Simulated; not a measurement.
# BaZrS3 (Pnma): phonons and vibrational spectra

The cell of BaZrS3 (Pnma) is at rest. What are its phonons? After the zone centre comes a 2×1×2 q mesh on a 6×6×6 k mesh.

Calculated with an electronic-structure code; DFT PBEsol, scalar-relativistic, plane waves, PAW; PAW set soft_1.

## 1. Starting point

Symmetry: Pnma, No. 62, orthorhombic system. Conventional cell: a = 7.074 Å, b = 9.911 Å, c = 6.923 Å, α = 90.00°, β = 90.00°, γ = 90.00°. Nearest to Ba lie 10 S at 3.12 to 4.00 Å and 2 Zr at 4.01 Å. Zr has 6 S at 2.52 to 2.54 Å nearest. Nearest to S lie 2 Zr at 2.52 Å and 4 Ba at 3.12 to 4.00 Å. S has 2 Zr at 2.53 to 2.54 Å and 3 Ba at 3.14 to 3.38 Å nearest. Farther neighbours and most contacts between anions are not listed.

## 2. Linear response at the zone centre

The cell comes from relaxations at this level that are not shown. The zone centre comes first: it holds the modes that light can see, as far as symmetry allows. The response to a homogeneous field gives the Born charges and the dielectric tensor, and its change with displacement the Raman tensors.

input.yaml

```yaml
crystal:
  lattice:
    - [7.0737451078, 0.0, 0.0]
    - [0.0, 9.9106056128, 0.0]
    - [0.0, 0.0, 6.9228862776]
  atoms:
    - { symbol: Ba, position: [0.0543019787, 0.25, 0.0122428803] }
    - { symbol: Ba, position: [0.4456980213, 0.75, 0.5122428803] }
    - { symbol: Ba, position: [0.5543019787, 0.25, 0.4877571197] }
    - { symbol: Ba, position: [0.9456980213, 0.75, 0.9877571197] }
    - { symbol: Zr, position: [0.0, 0.0, 0.5] }
    - { symbol: Zr, position: [0.5, 0.0, 0.0] }
    - { symbol: Zr, position: [0.5, 0.5, 0.0] }
    - { symbol: Zr, position: [0.0, 0.5, 0.5] }
    - { symbol: S, position: [0.9942537235, 0.25, 0.5653911028] }
    - { symbol: S, position: [0.5057462765, 0.75, 0.0653911028] }
    - { symbol: S, position: [0.4942537235, 0.25, 0.9346088972] }
    - { symbol: S, position: [0.0057462765, 0.75, 0.4346088972] }
    - { symbol: S, position: [0.2080306635, 0.9656520016, 0.7924794632] }
    - { symbol: S, position: [0.2919693365, 0.0343479984, 0.2924794632] }
    - { symbol: S, position: [0.7080306635, 0.5343479984, 0.7075205368] }
    - { symbol: S, position: [0.7919693365, 0.4656520016, 0.2075205368] }
    - { symbol: S, position: [0.7919693365, 0.0343479984, 0.2075205368] }
    - { symbol: S, position: [0.7080306635, 0.9656520016, 0.7075205368] }
    - { symbol: S, position: [0.2919693365, 0.4656520016, 0.2924794632] }
    - { symbol: S, position: [0.2080306635, 0.5343479984, 0.7924794632] }
kpoints:
  mp_grid: { grid: [6, 6, 6] }
hamiltonian:
  xc: pbesol
  pseudopotentials: { kind: paw, paw: { folder: soft_1 }, xc_functional: pbe }
scf:
  occupations: { method: fixed }
output:
  eigenvalues: true
phonons:
  method: dfpt
  dielectric: true
  rigid_motions: translations
  raman: true
```

On the command line:

```
dft run input.yaml --threads 16 --pin off --max-ram 61440MiB --backend cuda --events-out ev --progress --plain --runs-dir out --max-vram 78GiB
```

Numbers of over 12 decimals in the logs are rounded to 6 here.

The program printed:

```text
Engine: dft, aarch64-unknown-linux-gnu
Pseudopotentials: kind: paw
Pseudopotential: Ba, paw, valence charge 10, recommended cutoff 420 eV (normal), soft_1/Ba.paw
Pseudopotential: Zr, paw, valence charge 12, recommended cutoff 420 eV (normal), soft_1/Zr.paw
Pseudopotential: S, paw, valence charge 6, recommended cutoff 420 eV (normal), soft_1/S.paw
Functional definition: PBEsol
  exchange = pbesol_x
  correlation = pbesol_c
[...]
Crystal: 20 atoms, lattice volume = 485.330 Å³
Basis set: ecut = 420 eV, 9501 PW (Γ), exchange–correlation on 96×144×96 points (8 copies of the dense FFT grid, shifted against one another)
Bands: 100, of which v1, the nominal top of the filled ones, is band 80 counted from 1 (79 counted from 0)
Symmetry: 8 space group operations
k-points: 112 of 216 (irreducible under 1 space group operation, time reversal used)
Non-local potential: Ba, projectors of the file, l = 0: 3, l = 1: 2, l = 2: 2, l = 3: 2
Non-local potential: Zr, projectors of the file, l = 0: 3, l = 1: 2, l = 2: 2, l = 3: 1
Non-local potential: S, projectors of the file, l = 0: 2, l = 1: 2, l = 2: 1
PAW form: soft (Blöchl's): semilocal exchange-correlation on the pseudo side does not see the compensation charge
PAW frozen core: Ba, regenerated for the run's functional, and the local potential with it (the file was generated under x = pbe(κ = 0.804, μ = 0.219515), c = pbe(β = 0.066725))
PAW frozen core: Zr, regenerated for the run's functional, and the local potential with it (the file was generated under x = pbe(κ = 0.804, μ = 0.219515), c = pbe(β = 0.066725))
PAW frozen core: S, regenerated for the run's functional, and the local potential with it (the file was generated under x = pbe(κ = 0.804, μ = 0.219515), c = pbe(β = 0.066725))
PAW one-centre angular grid: Ba, 194 points (default); XC on 64 Gauss nodes
PAW one-centre angular grid: Zr, 590 points (default); XC on 64 Gauss nodes
PAW one-centre angular grid: S, 110 points (default); XC on 64 Gauss nodes
Initial density: superposition of atomic densities (chi_scale 0.1, normalization cell, long waves kept (reshape's long-wave potential 0.00 eV rms))
Initial wavefunctions: pseudopotential atomic-orbital guess
[...]
Functional: x = pbesol(κ = 0.804, μ = 0.123457), c = pbesol(β = 0.046)
SCF iter   1: F=—  HF=-50624.307989 eV  |F-HF|=—  |Δ(HF+E_count)|=         —  Δρ=2.75e-2  dr2=5.56e0  ethr=3.10e-3  ⟨swp⟩=5.1  Hψ=42446  notcnv=0  defer=1768
preconditioner: auto → Resta (q_TF=auto, 2.268 Å⁻¹)  ε∞=4.9  [insulator: Δε(μ)=0.984 eV  Ē_g=9.314 eV  n_scr=98 (ndim 8)  ℏωp=18.5 eV  f_vac=0.000  ε∞_Penn≈4.9]
SCF iter   2: F=—  HF=-50622.904740 eV  |F-HF|=—  |Δ(HF+E_count)|=    1.40e0  Δρ=1.54e-2  dr2=1.79e0  ethr=3.10e-3  ⟨swp⟩=2.2  Hψ=13386  notcnv=0  defer=1914
[...]
SCF iter  12: F=-50622.384521 eV  HF=-50622.384521 eV  |F-HF|=7.28e-12  |Δ(HF+E_count)|=  5.82e-11  Δρ=4.14e-8  dr2=1.26e-11  ethr=1.00e-12  ⟨swp⟩=19.1  Hψ=86978  notcnv=0
SCF 1 converged in 12 iterations: F = -50622.384521 eV  dr2 = 1.26e-11
  greatest PAW one-centre occupation: 0.996 electrons in one spin orbital (limit 2), on the Zr atom at site 6 (counted from 0), in its partial waves of l = 0
[...]
NSCF: frozen V_eff on 64 k-points, pencils in batches of 32, up to order 400
[...]
NSCF: frozen V_eff on 64 k-points
[...]
DFPT response loops at q = (0, 0, 0) (fractional): preconditioner auto → Resta (q_TF=auto, 2.268 Å⁻¹)  ε∞=8.1 (no band partly filled); β = 1.00, the filter's whole step (`scf.mixing.beta` (0.50) is not read by the response loops at its default; to damp them type it under 1.00, their step now; it binds the ground state too); Anderson in place of MSR1; while a model of the screening serves, it and β = 1 on shorter waves in the place of filter and β
[...]
DFPT response loops at Γ: preconditioner auto → Resta (q_TF=auto, 2.268 Å⁻¹)  ε∞=8.1 (no band partly filled); β = 1.00, the filter's whole step (`scf.mixing.beta` (0.50) is not read by the response loops at its default; to damp them type it under 1.00, their step now; it binds the ground state too); Broyden in place of MSR1
[...]
SCF 1 converged in 7 iterations: F = -50622.122209 eV  dr2 = 6.65e-11
[...]
SCF converged after 12 iterations
[...]
291.42      1             0.0000                 3.8918           0.750
        293.68      1            79.4202                 0.0000               —
        296.06      1             0.0000                 0.0000               —
        305.10      1             0.0000               555.0915           0.070
        389.63      1             0.0000                72.5978           0.750
        392.25      1           186.4392                 0.0000               —
        400.06      1             0.0000                 8.7532           0.750
        419.27      1             0.0000                 0.4742           0.750
  optical modes at Γ + LO–TO along q̂ = [0.0000, 0.0000, 1.0000]:
      ω (cm⁻¹)  modes    IR ((D/Å)²/amu)  static Raman (Å⁴/amu)  depolarisation
         49.67      1            12.5045                 0.0000               —
         51.34      1             0.0000                 0.0000               —
         59.92      1             0.0000                37.8934           0.228
         62.08      1             0.0005                 0.0000               —
         63.33      1             0.0000                 0.0000               —
         64.30      1             0.0000                80.1109           0.750
         65.90      1             0.3032                 0.0000               —
         69.92      1             0.0000                 0.0000               —
         76.08      1             0.0000                15.6614           0.039
         77.07      1             0.0000                 0.2658           0.750
         78.55      1            25.7085                 0.0000               —
         79.28      1             0.4335                 0.0000               —
         82.03      1             0.0000                46.6289           0.750
         82.80      1             7.3735                 0.0000               —
         85.90      1             0.0000                 5.4720           0.750
         96.98      1             0.0000                87.5838           0.750
         98.00      1             0.0000               286.8966           0.165
        110.47      1             0.0000                13.4555           0.750
        113.74      1             0.0000                 0.0000               —
        116.29      1            78.2679                 0.0000               —
        118.55      1            66.1950                 0.0000               —
        128.26      1             0.0077                 0.0000               —
        135.43      1             1.7029                 0.0000               —
        137.80      1            16.9709                 0.0000               —
        143.51      1             0.0000              1254.2109           0.036
        144.88      1             0.0000                 0.0000               —
        150.35      1             1.0610                 0.0000               —
        157.18      1            24.9169                 0.0000               —
        159.80      1             0.0000                 0.0186           0.750
        167.44      1             0.0000                 4.6366           0.750
        168.51      1             0.0000               264.8613           0.624
        169.33      1             1.2396                 0.0000               —
        174.59      1             0.0000                 2.1651           0.750
        175.87      1             0.2423                 0.0000               —
        196.17      1            19.7581                 0.0000               —
        201.99      1             0.0000                82.7000           0.750
        203.07      1             0.0000               115.4775           0.750
        206.88      1             0.0000              1255.3023           0.747
        215.19      1             0.0000               976.8576           0.750
        217.94      1             4.6722                 0.0000               —
        220.43      1             0.0000                 0.0000               —
        226.11      1             0.0135                 0.0000               —
        226.15      1             0.6342                 0.0000               —
        232.91      1             6.6786                 0.0000               —
        247.61      1             1.2643                 0.0000               —
        286.82      1             3.5253                 0.0000               —
        289.50      1             0.0000                 0.0000               —
        289.54      1            87.4826                 0.0000               —
        291.10      1             0.0000                 9.7820           0.750
        291.42      1             0.0000                 3.8918           0.750
        296.06      1             0.0000                 0.0000               —
        300.53      1            91.1576                 0.0000               —
        305.10      1             0.0000               555.0915           0.070
        380.88      1           172.2443                 0.0000               —
        389.63      1             0.0000                72.5978           0.750
        400.06      1             0.0000                 8.7532           0.750
        419.27      1             0.0000                 0.4742           0.750
```

Elapsed: 3.9 min, on 1 × NVIDIA GB200 with 16 threads of Arm Neoverse V2, shared host; peak memory 20 GiB.

This step gave:

```
gap on the k-mesh                                       : 0.9245 eV
volume per atom                                         : 24.27 Å³
sum-rule residual before enforcement                    : 1.93e-5 eV/Å²
miss of the charge sum rule                             : 0.1306 e
estimated error of the dielectric tensor                : 0.06782
estimated error of the Born charges                     : 0.1186 e
point group                                             : mmm
highest optical mode at the zone centre (no LO-TO term) : 419.3 cm⁻¹
lowest optical zone-centre mode                         : 49.67 cm⁻¹
mean high-frequency dielectric constant                 : 10.17
largest Born charge (third of the trace)                : 7.856 e
mean static dielectric constant                         : 66.70
top of the zone-centre spectrum with the field          : 419.3 cm⁻¹
```

Without the LO-TO term. Patterns of degenerate modes are one choice out of their space. Modes at Γ, with each element's share of the kinetic energy; the lowest 24 and highest 6 of 60:

```
mode  frequency (cm⁻¹)  symmetry  Ba %  Zr %  S %
   1               0.0  acoustic    42    28   30
   2               0.0  acoustic    42    28   30
   3               0.0  acoustic    42    28   30
   4              49.7       B2u    10    82    8
   5              51.3        Au    45    38   17
   6              59.9        Ag    90     0   10
   7              62.0       B1u    79     7   15
   8              63.3        Au    39    54    7
   9              64.3       B2g    95     0    5
  10              65.9       B3u    87     6    7
  11              68.2       B1u    28    66    6
  12              69.9        Au     3    89    7
  13              76.1        Ag    82     0   18
  14              77.1       B3g    98     0    2
  15              78.5       B3u    29    64    7
  16              82.0       B2g    95     0    5
  17              82.8       B2u    22    64   15
  18              85.9       B1g    76     0   24
  19              97.0       B2g     2     0   98
  20              98.0        Ag    16     0   84
  21             110.5       B1g    18     0   82
  22             112.4       B1u    24     6   71
  23             113.7        Au     1     7   92
  24             116.3       B2u    13    13   74
  55             296.1        Au     0     7   93
  56             300.5       B2u     0     6   94
  57             305.1        Ag     0     0  100
  58             389.6       B1g     1     0   99
  59             400.1       B2g     0     0  100
  60             419.3       B3g     0     0  100
```

Displacements in mode 4 (49.7 cm⁻¹), the largest set to 1:
```
Ba1  0.00 -0.35  0.00
Ba2  0.00 -0.35  0.00
Ba3  0.00 -0.35  0.00
Ba4  0.00 -0.35  0.00
Zr5  1.00  0.67  0.29
Zr6  1.00  0.67 -0.29
Zr7 -1.00  0.67  0.29
Zr8 -1.00  0.67 -0.29
S9   0.00  0.16  0.00
S10  0.00  0.16  0.00
S11  0.00  0.16  0.00
S12  0.00  0.16  0.00
S13  0.28 -0.28  0.21
S14  0.28 -0.28 -0.21
S15 -0.28 -0.28  0.21
S16 -0.28 -0.28 -0.21
```

Displacements in mode 20 (98.0 cm⁻¹), the largest set to 1:
```
Ba1  0.28  0.00 -0.36
Ba2 -0.28  0.00 -0.36
Ba3  0.28  0.00  0.36
Ba4 -0.28  0.00  0.36
Zr5  0.00  0.00  0.00
Zr6  0.00  0.00  0.00
Zr7  0.00  0.00  0.00
Zr8  0.00  0.00  0.00
S9  -0.02  0.00  0.88
S10  0.02  0.00  0.88
S11 -0.02  0.00 -0.88
S12  0.02  0.00 -0.88
S13  0.66 -1.00 -0.70
S14 -0.66  1.00 -0.70
S15  0.66  1.00  0.70
S16 -0.66 -1.00  0.70
```

Optical modes at the zone centre, without and with the macroscopic field of the longitudinal modes; each column is sorted by frequency, so a row need not hold one and the same mode. Modes with and without the field, by row, the first 40 of 57 rows:

```
rank among optical modes  no field (cm⁻¹)  q along (1, 0, 0) (cm⁻¹)  q along (0, 1, 0) (cm⁻¹)  q along (0, 0, 1) (cm⁻¹)
                       1             49.7                      49.7                      51.3                      49.7
                       2             51.3                      51.3                      57.8                      51.3
                       3             59.9                      59.9                      59.9                      59.9
                       4               62                        62                        62                      62.1
                       5             63.3                      63.3                      63.3                      63.3
                       6             64.3                      64.3                      64.3                      64.3
                       7             65.9                        66                      65.9                      65.9
                       8             68.2                      68.2                      68.2                      69.9
                       9             69.9                      69.9                      69.9                      76.1
                      10             76.1                      76.1                      76.1                      77.1
                      11             77.1                      77.1                      77.1                      78.5
                      12             78.5                        82                      78.5                      79.3
                      13               82                      82.8                        82                        82
                      14             82.8                      85.9                      85.7                      82.8
                      15             85.9                      88.3                      85.9                      85.9
                      16               97                        97                        97                        97
                      17               98                        98                        98                        98
                      18            110.5                     110.5                     110.5                     110.5
                      19            112.4                     112.4                     112.4                     113.7
                      20            113.7                     113.7                     113.7                     116.3
                      21            116.3                     116.3                     118.5                     118.5
                      22            118.5                     128.4                     128.4                     128.3
                      23            128.4                     134.8                     133.8                     135.4
                      24            135.4                     137.8                     135.4                     137.8
                      25            137.8                     143.5                     143.5                     143.5
                      26            143.5                     144.9                     144.9                     144.9
                      27            144.9                     146.1                       155                     150.3
                      28              155                       155                     157.2                     157.2
                      29            157.2                     159.8                     159.8                     159.8
                      30            159.8                     167.4                     167.4                     167.4
                      31            167.4                     168.5                     168.5                     168.5
                      32            168.5                     168.9                     169.3                     169.3
                      33            169.3                     174.6                     174.6                     174.6
                      34            174.6                     176.2                     176.2                     175.9
                      35            176.2                       202                     195.1                     196.2
                      36              202                     203.1                       202                       202
                      37            203.1                     206.4                     203.1                     203.1
                      38            206.9                     206.9                     206.9                     206.9
                      39            215.2                     215.2                     215.2                     215.2
                      40            217.9                     217.9                     220.4                     217.9
```

Born charge (rows field, columns displacement) (e), principal values of the symmetric part by kind of site:

```
atom  atoms with these values    low  middle   high   mean
 Ba1                        4   2.47    2.69   2.91   2.69
 Zr5                        4   7.59    7.91   8.07   7.86
  S9                        4  -6.36   -2.27  -1.94  -3.52
 S13                        8  -6.23   -2.19  -2.11  -3.51
```

In full for Zr5:

```
 7.87 -0.01  0.70
-0.04  8.03  0.85
-0.92 -1.11  7.68
```

High-frequency dielectric tensor:

```
10.19  0.00  0.00
 0.00 10.30  0.00
 0.00  0.00 10.01
```

Static dielectric tensor (ions relaxed, fixed cell):

```
59.27  0.00  0.00
 0.00 71.72  0.00
 0.00  0.00 69.10
```

[end of part 1 of 3]

[Logs are printed without paths, hosts, clocks, repeated set-up lines and the standing remarks that a program may print on its own settings, such as how far it seeks lower states.]

[Hosts, paths, dates, database ids (printed as entryN), source tags and the programs' standing remarks are cut or masked in the printed files.]
